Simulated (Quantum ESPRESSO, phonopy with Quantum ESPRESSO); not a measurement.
# CaF2 (Fm-3m): a volume series of phonon spectra

Wanted: mode Grüneisen parameters of CaF2 and a free-energy fit over volumes.

What experiment has found for this phase:
- heat capacity C_P per formula unit 68.7 J/mol/K near room temperature (given in “High-Throughput Prediction of Finite-Temperature Properties using the Quasi-Harmonic Approximation”, 2016, arXiv:1603.06924)

Main program and level: Quantum ESPRESSO 7.5; DFT LDA, scalar-relativistic, plane waves, PseudoDojo norm-conserving pseudopotentials.

This is a report of a sequence of runs, with most program output left out.

## Step 1: The structure

Symmetry: Fm-3m, No. 225, cubic system. The conventional cell has a = 5.462 Å, b = 5.462 Å, c = 5.462 Å, α = 90.00°, β = 90.00°, γ = 90.00°. Ca has 8 F at 2.37 Å nearest. Nearest to F lie 4 Ca at 2.37 Å. Farther neighbours and most contacts between anions are not listed.

## Step 2: Probe on a coarse mesh

Before spending time, one coarse run tells the gap and the pressure of the starting cell.

The input, probe.in:

```
&control
   calculation = 'scf'
   prefix = 'x'
   outdir = './tmp'
   pseudo_dir = './pseudo'
   tprnfor = .true.
   tstress = .true.
   verbosity = 'high'
/
&system
   ibrav = 0
   nat = 3
   ntyp = 2
   ecutwfc = 84.0
   occupations = 'smearing'
   smearing = 'gaussian'
   degauss = 0.01
/
&electrons
   conv_thr = 1.0d-07
   mixing_beta = 0.7
   electron_maxstep = 100
/
ATOMIC_SPECIES
 Ca     40.0780  Ca.upf
 F      18.9984  F.upf
CELL_PARAMETERS angstrom
     0.000000000    2.731000000    2.731000000
     2.731000000    0.000000000    2.731000000
     2.731000000    2.731000000    0.000000000
ATOMIC_POSITIONS crystal
 Ca     0.000000000   0.000000000   0.000000000
 F      0.250000000   0.250000000   0.250000000
 F      0.750000000   0.750000000   0.750000000
K_POINTS automatic
 6 6 6 0 0 0
```

Run with:

```
> OMP_NUM_THREADS=1 mpirun -n 4 pw.x -nk 4 -in probe.in > probe.out
```

Wall time 5.2 s (4 MPI ranks of Arm Neoverse V1, shared host).

This step gave:

| Quantity | Value |
| --- | --- |
| volume per atom | 13.58 Å³ |
| pressure | -6.752 GPa |
| gap on the k-mesh | 6.947 eV |

The start is under -6.8 GPa at this level and looks like an insulator or semiconductor on this mesh.

## Step 3: Finding the static equilibrium

Phonons are second derivatives about a minimum, so cell and atoms are relaxed first, inside the symmetry of the start.

The input, relax.in:

```
&control
   calculation = 'vc-relax'
   prefix = 'x'
   outdir = './tmp'
   pseudo_dir = './pseudo'
   tprnfor = .true.
   tstress = .true.
   forc_conv_thr = 2.0d-05
   etot_conv_thr = 1.0d-07
   nstep = 40
/
&system
   ibrav = 0
   nat = 3
   ntyp = 2
   ecutwfc = 84.0
   occupations = 'fixed'
   nbnd = 14
/
&electrons
   conv_thr = 1.0d-11
   mixing_beta = 0.7
   electron_maxstep = 100
/
&ions
/
&cell
   press_conv_thr = 0.1
/
ATOMIC_SPECIES
 Ca     40.0780  Ca.upf
 F      18.9984  F.upf
CELL_PARAMETERS angstrom
     0.000000000    2.731000000    2.731000000
     2.731000000    0.000000000    2.731000000
     2.731000000    2.731000000    0.000000000
ATOMIC_POSITIONS crystal
 Ca     0.000000000   0.000000000   0.000000000
 F      0.250000000   0.250000000   0.250000000
 F      0.750000000   0.750000000   0.750000000
K_POINTS automatic
 8 8 8 0 0 0
```

Run with:

```
> OMP_NUM_THREADS=1 mpirun -n 4 pw.x -nk 4 -in relax.in > relax.out
```

The job ended after 58 s (4 MPI ranks; 3.9 min of CPU time).

Relaxation path:

```tsv
step	energy less that of the first step (eV)	largest force (eV/Å)	volume (Å³)
1	0.0000	0.0000	40.74
2	-0.0467	0.0000	39.36
3	-0.0689	0.0000	37.40
4	-0.0694	0.0000	37.67
5	-0.0694	0.0000	37.65
6	-0.0694	0.0000	37.65
7	-0.0693	0.0000	37.65
```

```tsv
conventional cell, symmetrised	before	after	change
a (Å)	5.462	5.320	-2.6 %
b (Å)	5.462	5.320	-2.6 %
c (Å)	5.462	5.320	-2.6 %
volume (Å³/atom)	13.58	12.55	-7.6 %
```

The relaxed structure:

```cif
data_structure
_symmetry_space_group_name_H-M 'P 1'
_symmetry_Int_Tables_number 1
_cell_length_a 3.7621
_cell_length_b 3.7621
_cell_length_c 3.7621
_cell_angle_alpha 60.000
_cell_angle_beta 60.000
_cell_angle_gamma 60.000
_cell_volume 37.65
loop_
_atom_site_label
_atom_site_type_symbol
_atom_site_fract_x
_atom_site_fract_y
_atom_site_fract_z
_atom_site_occupancy
Ca1 Ca 0.00000 0.00000 0.00000 1
F2 F 0.25000 0.25000 0.25000 1
F3 F 0.75000 0.75000 0.75000 1
```

This step gave:

```
volume per atom   : 12.55 Å³
pressure          : -0.01 GPa
gap on the k-mesh : 7.427 eV
```

After the last step pw.x solved the final cell once more on a basis chosen for it, which moves the energy without moving the atoms.

## Step 4: Self-consistent run

A tight ground state at this cell gives the energy of this member; its pressure is the stress at this cutoff, which can carry an offset from the finite basis.

The input, scf.in:

```
&control
   calculation = 'scf'
   prefix = 'x'
   outdir = './tmp'
   pseudo_dir = './pseudo'
   tprnfor = .true.
   tstress = .true.
/
&system
   ibrav = 0
   nat = 3
   ntyp = 2
   ecutwfc = 84.0
   occupations = 'fixed'
   nbnd = 14
/
&electrons
   conv_thr = 1.0d-12
   mixing_beta = 0.7
   electron_maxstep = 100
/
ATOMIC_SPECIES
 Ca     40.0780  Ca.upf
 F      18.9984  F.upf
CELL_PARAMETERS angstrom
     0.000000000    2.660207728    2.660207728
     2.660207728    0.000000000    2.660207728
     2.660207728    2.660207728    0.000000000
ATOMIC_POSITIONS crystal
 Ca     0.000000000   0.000000000   0.000000000
 F      0.250000000   0.250000000   0.250000000
 F      0.750000000   0.750000000   0.750000000
K_POINTS automatic
 8 8 8 0 0 0
```

Run with:

```
> OMP_NUM_THREADS=1 mpirun -n 4 pw.x -nk 4 -in scf.in > scf.out
```

It took 12 s on 4 MPI ranks.

On a basis chosen for the relaxed cell the pressure is -0.01 GPa, small enough for phonons.

## Step 5: Born charges and dielectric tensor

In a polar crystal the Born charges and ε∞ give the long-range dipole term that a finite supercell misses. They are those of this k-mesh and were not tested on a denser one; where the gap is small they converge slowly, and the LO modes with them.

The input, ph.in:

```
phonons
&inputph
   prefix = 'x'
   outdir = './tmp'
   fildyn = 'x.dyn'
   tr2_ph = 1.0d-18
   epsil = .true.
/
0.000000000 0.000000000 0.000000000
```

scf.in is that of step 4.

Run with:

```
> OMP_NUM_THREADS=1 mpirun -n 4 ph.x -nk 4 -in ph.in > ph.out
```

The job ended after 4.3 min (4 MPI ranks; 17 min of CPU time).

ε∞:

```
2.36 0.00 0.00
0.00 2.36 0.00
0.00 0.00 2.36
```

Born charge (rows field, columns displacement), before the sum rule (e), principal values of the symmetric part by kind of site:

```tsv
atom	atoms with these values	low	middle	high	mean
Ca1	1	2.38	2.38	2.38	2.38
F2	2	-1.19	-1.19	-1.19	-1.19
```

In full for Ca1:

```
2.38 0.00 0.00
0.00 2.38 0.00
0.00 0.00 2.38
```

The Born charges sum to zero within 4.4e-4 e; the rest is removed before use. Acoustic frequencies in this log differ from zero by the error of the sum rule, which ph.x does not impose.

## Step 6: A displaced supercell

One atom (for the harmonic constants) or a pair of atoms (for the cubic ones) is moved by a few hundredths of an ångström; the forces on all atoms give a column of force constants. The threshold is tight because the forces are small.

System of this step: CaF2. The structure is orthorhombic, space group Imm2 (No. 44). Conventional cell: a = 7.524 Å, b = 10.641 Å, c = 7.524 Å, α = 90.00°, β = 90.00°, γ = 90.00°. Nearest to Ca lie 8 F at 2.29 to 2.32 Å. Ca has 8 F at 2.30 Å nearest. Nearest to Ca lie 8 F at 2.30 Å. Nearest to F lie 4 Ca at 2.29 to 2.30 Å. Farther neighbours and most contacts between anions are not listed.

The input, disp-00001.in:

```
&control
   calculation = 'scf'
   prefix = 'x'
   outdir = './tmp'
   pseudo_dir = './pseudo'
   tprnfor = .true.
   disk_io = 'none'
/
&system
   ibrav = 0
   nat = 24
   ntyp = 2
   ecutwfc = 84.0
   occupations = 'fixed'
   nbnd = 98
/
&electrons
   conv_thr = 1.0d-11
   mixing_beta = 0.7
   electron_maxstep = 100
/
ATOMIC_SPECIES
 Ca     40.0780  Ca.upf
 F      18.9984  F.upf
CELL_PARAMETERS angstrom
     0.000000000    5.320415456    5.320415456
     5.320415456    0.000000000    5.320415456
     5.320415456    5.320415456    0.000000000
ATOMIC_POSITIONS crystal
 Ca     0.002658089   0.000000000   0.000000000
 Ca     0.500000000   0.000000000   0.000000000
 Ca     0.000000000   0.500000000   0.000000000
 Ca     0.500000000   0.500000000   0.000000000
 Ca     0.000000000   0.000000000   0.500000000
 Ca     0.500000000   0.000000000   0.500000000
 Ca     0.000000000   0.500000000   0.500000000
 Ca     0.500000000   0.500000000   0.500000000
 F      0.125000000   0.125000000   0.125000000
 F      0.625000000   0.125000000   0.125000000
 F      0.125000000   0.625000000   0.125000000
 F      0.625000000   0.625000000   0.125000000
 F      0.125000000   0.125000000   0.625000000
 F      0.625000000   0.125000000   0.625000000
 F      0.125000000   0.625000000   0.625000000
 F      0.625000000   0.625000000   0.625000000
 F      0.375000000   0.375000000   0.375000000
 F      0.875000000   0.375000000   0.375000000
 F      0.375000000   0.875000000   0.375000000
 F      0.875000000   0.875000000   0.375000000
 F      0.375000000   0.375000000   0.875000000
 F      0.875000000   0.375000000   0.875000000
 F      0.375000000   0.875000000   0.875000000
 F      0.875000000   0.875000000   0.875000000
K_POINTS automatic
 3 3 3 0 0 0
```

Run with:

```
> OMP_NUM_THREADS=1 mpirun -n 2 pw.x -nk 2 -in disp-00001.in > disp-00001.out
```

Wall time 9.8 min (2 MPI ranks); 20 min of CPU time.

Numbers from this step:

```
gap on the k-mesh : 7.426 eV
```

Force by atom:

```tsv
atom	x (eV/Å)	y (eV/Å)	z (eV/Å)	size
Ca1	0.000	-0.128	-0.128	0.181
Ca2	0.000	0.042	0.042	0.060
Ca3	0.023	-0.015	0.019	0.034
Ca4	-0.023	0.019	-0.015	0.034
Ca5	0.023	0.019	-0.015	0.034
Ca6	-0.023	-0.015	0.019	0.034
Ca7	0.000	-0.003	-0.003	0.005
Ca8	0.000	0.001	0.001	0.002
F9	0.008	0.017	0.017	0.025
F10	-0.006	0.014	0.014	0.021
F11	0.000	0.009	0.009	0.012
F12	0.000	-0.005	-0.005	0.007
F13	0.000	0.009	0.009	0.012
F14	0.000	-0.005	-0.005	0.007
F15	-0.005	0.000	0.000	0.005
F16	0.005	0.000	0.000	0.005
F17	0.005	0.000	0.000	0.005
F18	-0.005	0.000	0.000	0.005
F19	0.000	-0.005	-0.005	0.007
F20	0.000	0.009	0.009	0.012
F21	0.000	-0.005	-0.005	0.007
F22	0.000	0.009	0.009	0.012
F23	-0.008	0.017	0.017	0.025
F24	0.006	0.014	0.014	0.021
```

At this level the gap is 7.43 eV on the k-mesh of the self-consistent run, which can miss the band edges.

## Step 7: A displaced supercell

disp-00002.in, as its differences from disp-00001.in of step 6:

```diff
@@ -29,3 +29,3 @@
 ATOMIC_POSITIONS crystal
- Ca     0.002658089   0.000000000   0.000000000
+ Ca     0.000000000   0.000000000   0.000000000
  Ca     0.500000000   0.000000000   0.000000000
@@ -37,3 +37,3 @@
  Ca     0.500000000   0.500000000   0.500000000
- F      0.125000000   0.125000000   0.125000000
+ F      0.127658089   0.125000000   0.125000000
  F      0.625000000   0.125000000   0.125000000
```

Run with:

```
> OMP_NUM_THREADS=1 mpirun -n 2 pw.x -nk 2 -in disp-00002.in > disp-00002.out
```

It took 13 min on 2 MPI ranks; 27 min of CPU time.

## Step 8: Phonons, V/V0 1

This step: DFT LDA, scalar-relativistic, plane waves, PseudoDojo norm-conserving pseudopotentials (phonopy with Quantum ESPRESSO 4.10.0 / 7.5).

Run time: 13 min. Hardware: 4 threads; 46 min of CPU time.

Numbers from this step:

- point group: m-3m
- highest frequency: 488.5 cm⁻¹
- Debye temperature from the second moment: 526 K
- lowest frequency on the path: 0 cm⁻¹
- zero-point energy: 0.1508 eV/cell

Phonopy, LO-TO term from ph.x's tensors. The phonon branches at the labelled points (cm⁻¹):

```tsv
point	branch 1	branch 2	branch 3	branch 4	branch 5	branch 6	branch 7	branch 8	branch 9
Γ	0	0	0	279	279	340	340	340	488
halfway	117	117	213	251	251	268	349	349	461
X	160	198	198	202	202	335	351	351	406
halfway	164	196	208	211	215	326	349	349	402
U	174	189	224	231	250	304	341	346	390
jump to K	174	189	224	231	250	304	341	346	390
halfway	130	131	206	250	299	301	317	347	434
Γ	0	0	0	279	279	340	340	340	488
halfway	106	106	176	281	281	326	326	329	448
L	146	146	276	294	294	303	303	350	355
halfway	171	195	220	249	294	304	305	363	371
W	180	191	213	260	260	300	300	375	377
halfway	168	199	206	218	231	318	336	358	397
X	160	198	198	202	202	335	351	351	406
```

Harmonic. Thermo, by row:

```tsv
T (K)	F_vib (meV/atom)	S (J/mol-atom/K)	C_V (J/mol-atom/K)
0	50.27	0	0
50	50.2	0.588	1.909
100	49.12	3.996	8.971
150	45.82	8.812	14.74
200	40.01	13.57	18.2
250	31.84	17.87	20.26
300	21.57	21.69	21.53
350	9.43	25.07	22.36
400	-4.36	28.1	22.93
450	-19.64	30.82	23.33
500	-36.26	33.3	23.62
550	-54.11	35.56	23.84
600	-73.09	37.64	24.01
650	-93.1	39.57	24.15
700	-114.1	41.36	24.25
750	-135.9	43.04	24.34
800	-158.7	44.61	24.41
850	-182.2	46.09	24.47
900	-206.4	47.49	24.52
950	-231.4	48.82	24.56
1000	-257	50.08	24.6
```

Phonopy on the run's constants, 19x19x19 mesh, Gaussian sigma 3.7 cm⁻¹. The modes by wavenumber; read off at these points; values in 1/cm⁻¹/cell:

```tsv
wavenumber (cm⁻¹)	Ca	F
-10.0	0	0
0.0	2.0e-5	2.0e-5
10.0	0	0
20.0	8.7e-5	7.7e-5
30.0	1.3e-4	1.2e-4
40.0	3.9e-4	3.6e-4
50.0	4.8e-4	4.4e-4
60.0	8.3e-4	7.3e-4
70.0	0.00108	9.3e-4
80.0	0.00175	0.00146
90.0	0.00185	0.00151
100.0	0.00316	0.00244
110.0	0.00352	0.00269
120.0	0.00461	0.00320
130.0	0.00732	0.00494
140.0	0.00933	0.00548
150.0	0.0138	0.00744
160.0	0.0151	0.00964
163.9	0.0155	0.0114
170.0	0.0152	0.0138
180.0	0.0153	0.0223
183.6	0.0152	0.0236
190.0	0.0138	0.0202
200.0	0.00935	0.0154
210.0	0.00622	0.0129
220.0	0.00576	0.0150
230.0	0.0101	0.0204
240.0	0.0139	0.0215
250.0	0.0159	0.0250
252.6	0.0159	0.0256
260.0	0.0138	0.0245
270.0	0.0151	0.0237
280.0	0.0149	0.0235
290.0	0.0197	0.0245
291.9	0.0208	0.0245
300.0	0.0169	0.0225
310.0	0.00981	0.0255
320.0	0.00567	0.0239
330.0	0.00337	0.0269
340.0	0.00232	0.0401
347.7	0.00304	0.0503
350.0	0.00312	0.0492
360.0	0.00175	0.0262
370.0	0.00117	0.0128
380.0	0.00192	0.0161
390.0	0.00225	0.0127
400.0	0.00242	0.0106
410.0	0.00259	0.00772
420.0	0.00273	0.00565
430.0	0.00250	0.00435
440.0	0.00236	0.00355
450.0	0.00214	0.00288
460.0	0.00178	0.00221
470.0	0.00140	0.00164
480.0	9.1e-4	0.00101
490.0	1.6e-4	1.8e-4
500.0	0	0
```

No LO-TO term. Modes at Γ, with each element's share of the kinetic energy:

```tsv
mode	frequency (cm⁻¹)	symmetry	Ca %	F %
1	0.0	T1u	51	49
2	0.0	T1u	51	49
3	0.0	T1u	51	49
4	279.0	T1u	49	51
5	279.0	T1u	49	51
6	279.0	T1u	49	51
7	339.7	T2g	0	100
8	339.7	T2g	0	100
9	339.7	T2g	0	100
```

Displacements in mode 5 (279.0 cm⁻¹), the largest set to 1:
```
Ca1  0.95  0.46  0.06
F2  -1.00 -0.48 -0.06
F3  -1.00 -0.48 -0.06
```

Displacements in mode 7 (339.7 cm⁻¹), the largest set to 1:
```
Ca1  0.00  0.00  0.00
F2   0.17  0.08 -1.00
F3  -0.17 -0.08  1.00
```

No mode is imaginary beyond numerical noise along the path.

The time given is that of the 2 pw.x runs on displaced cells behind this step.

## Step 9: Self-consistent run, V/V0 1.015

This step: DFT LDA, scalar-relativistic, plane waves, PseudoDojo norm-conserving pseudopotentials (Quantum ESPRESSO 7.5).

System of this step: CaF2. Symmetry: Fm-3m, No. 225, cubic system. The conventional cell has a = 5.347 Å, b = 5.347 Å, c = 5.347 Å, α = 90.00°, β = 90.00°, γ = 90.00°. Ca has 8 F at 2.32 Å nearest. Nearest to F lie 4 Ca at 2.32 Å. Farther neighbours and most contacts between anions are not listed.

scf.in, as its differences from that of step 5:

```diff
@@ -25,5 +25,5 @@
 CELL_PARAMETERS angstrom
-     0.000000000    2.660207728    2.660207728
-     2.660207728    0.000000000    2.660207728
-     2.660207728    2.660207728    0.000000000
+     0.000000000    2.673442810    2.673442810
+     2.673442810    0.000000000    2.673442810
+     2.673442810    2.673442810    0.000000000
 ATOMIC_POSITIONS crystal
```

Run with:

```
> OMP_NUM_THREADS=1 mpirun -n 4 pw.x -nk 4 -in scf.in > scf.out
```

It took 13 s on 4 MPI ranks; 53 s of CPU time.

At this level the gap is 7.33 eV on the k-mesh of the self-consistent run, which can miss the band edges.

## Step 10: Born charges and dielectric tensor

ph.in is that of step 5.

scf.in is that of step 9.

Run with:

```
> OMP_NUM_THREADS=1 mpirun -n 4 ph.x -nk 4 -in ph.in > ph.out
```

Elapsed: 4.3 min, on 4 MPI ranks.

ε∞:

```
2.35 0.00 0.00
0.00 2.35 0.00
0.00 0.00 2.35
```

The Born charges sum to zero within 4.4e-4 e; the rest is removed before use. Acoustic frequencies in this log differ from zero by the error of the sum rule, which ph.x does not impose.

## Step 11: A displaced supercell

System of this step: CaF2. Symmetry: Imm2, No. 44, orthorhombic system. Conventional cell: a = 7.562 Å, b = 10.694 Å, c = 7.562 Å, α = 90.00°, β = 90.00°, γ = 90.00°. Ca has 8 F at 2.30 to 2.33 Å nearest. Nearest to Ca lie 8 F at 2.32 Å. Ca has 8 F at 2.32 Å nearest. Nearest to F lie 4 Ca at 2.30 to 2.32 Å. Farther neighbours and most contacts between anions are not listed.

disp-00001.in, as its differences from that of step 6:

```diff
@@ -25,7 +25,7 @@
 CELL_PARAMETERS angstrom
-     0.000000000    5.320415456    5.320415456
-     5.320415456    0.000000000    5.320415456
-     5.320415456    5.320415456    0.000000000
+     0.000000000    5.346885620    5.346885620
+     5.346885620    0.000000000    5.346885620
+     5.346885620    5.346885620    0.000000000
 ATOMIC_POSITIONS crystal
- Ca     0.002658089   0.000000000   0.000000000
+ Ca     0.002644930   0.000000000   0.000000000
  Ca     0.500000000   0.000000000   0.000000000
```

Run with:

```
> OMP_NUM_THREADS=1 mpirun -n 2 pw.x -nk 2 -in disp-00001.in > disp-00001.out
```

Wall time 9.4 min (2 MPI ranks).

## Step 12: Phonons, V/V0 1.015

This step: DFT LDA, scalar-relativistic, plane waves, PseudoDojo norm-conserving pseudopotentials (phonopy with Quantum ESPRESSO 4.10.0 / 7.5).

The job ended after 12 min (4 threads; 44 min of CPU time).

No mode is imaginary beyond numerical noise along the path. The highest zone-centre mode (no LO–TO term) moved by -2.4 % for a volume change of +1.5 %.

The time given is that of the 2 pw.x runs on displaced cells behind this step.

## Step 13: Ground state at this cell, V/V0 0.985

This step: DFT LDA, scalar-relativistic, plane waves, PseudoDojo norm-conserving pseudopotentials (Quantum ESPRESSO 7.5).

System of this step: CaF2. The structure is cubic, space group Fm-3m (No. 225). The conventional cell has a = 5.294 Å, b = 5.294 Å, c = 5.294 Å, α = 90.00°, β = 90.00°, γ = 90.00°. Nearest to Ca lie 8 F at 2.29 Å. Nearest to F lie 4 Ca at 2.29 Å. Farther neighbours and most contacts between anions are not listed.

scf.in, as its differences from that of step 10:

```diff
@@ -25,5 +25,5 @@
 CELL_PARAMETERS angstrom
-     0.000000000    2.673442810    2.673442810
-     2.673442810    0.000000000    2.673442810
-     2.673442810    2.673442810    0.000000000
+     0.000000000    2.646839624    2.646839624
+     2.646839624    0.000000000    2.646839624
+     2.646839624    2.646839624    0.000000000
 ATOMIC_POSITIONS crystal
```

Run with:

```
> OMP_NUM_THREADS=1 mpirun -n 4 pw.x -nk 4 -in scf.in > scf.out
```

The job ended after 13 s (4 MPI ranks; 50 s of CPU time).

The run ends at a pressure of 1.58 GPa.

## Step 14: Zone-centre response

ph.in is that of step 10.

scf.in is that of step 13.

Run with:

```
> OMP_NUM_THREADS=1 mpirun -n 4 ph.x -nk 4 -in ph.in > ph.out
```

Run time: 4.2 min. Hardware: 4 MPI ranks; 17 min of CPU time.

ε∞:

```
2.38 0.00 0.00
0.00 2.38 0.00
0.00 0.00 2.38
```

The Born charges sum to zero within 4.4e-4 e; the rest is removed before use. Acoustic frequencies in this log differ from zero by the error of the sum rule, which ph.x does not impose.

## Step 15: A displaced supercell

System of this step: CaF2. The structure is orthorhombic, space group Imm2 (No. 44). Conventional cell: a = 7.486 Å, b = 10.587 Å, c = 7.486 Å, α = 90.00°, β = 90.00°, γ = 90.00°. Ca has 8 F at 2.28 to 2.31 Å nearest. Nearest to Ca lie 8 F at 2.29 Å. Nearest to F lie 4 Ca at 2.28 to 2.29 Å. Farther neighbours and most contacts between anions are not listed.

disp-00001.in, as its differences from that of step 11:

```diff
@@ -25,7 +25,7 @@
 CELL_PARAMETERS angstrom
-     0.000000000    5.346885620    5.346885620
-     5.346885620    0.000000000    5.346885620
-     5.346885620    5.346885620    0.000000000
+     0.000000000    5.293679249    5.293679249
+     5.293679249    0.000000000    5.293679249
+     5.293679249    5.293679249    0.000000000
 ATOMIC_POSITIONS crystal
- Ca     0.002644930   0.000000000   0.000000000
+ Ca     0.002671514   0.000000000   0.000000000
  Ca     0.500000000   0.000000000   0.000000000
```

Run with:

```
> OMP_NUM_THREADS=1 mpirun -n 2 pw.x -nk 2 -in disp-00001.in > disp-00001.out
```

Wall time 9.9 min (2 MPI ranks); 20 min of CPU time.

## Step 16: Lattice dynamics at this volume, V/V0 0.985

This step: DFT LDA, scalar-relativistic, plane waves, PseudoDojo norm-conserving pseudopotentials (phonopy with Quantum ESPRESSO 4.10.0 / 7.5).

Run time: 14 min. Hardware: 4 threads; 47 min of CPU time.

No mode is imaginary beyond numerical noise along the path. The highest zone-centre mode (no LO–TO term) moved by +2.5 % for a volume change of -1.5 %.

The time given is that of the 2 pw.x runs on displaced cells behind this step.

[end of part 1 of 2]

[Logs are printed without paths, hosts, clocks, repeated set-up lines and the standing remarks that a program may print on its own settings, such as how far it seeks lower states.]

[Hosts, paths, dates, database ids (printed as entryN), source tags and the programs' standing remarks are cut or masked in the printed files.]

[A step with changed settings may run another functional than the one named; its input shows which.]

[Of the runs on displaced cells, only some may be shown.]
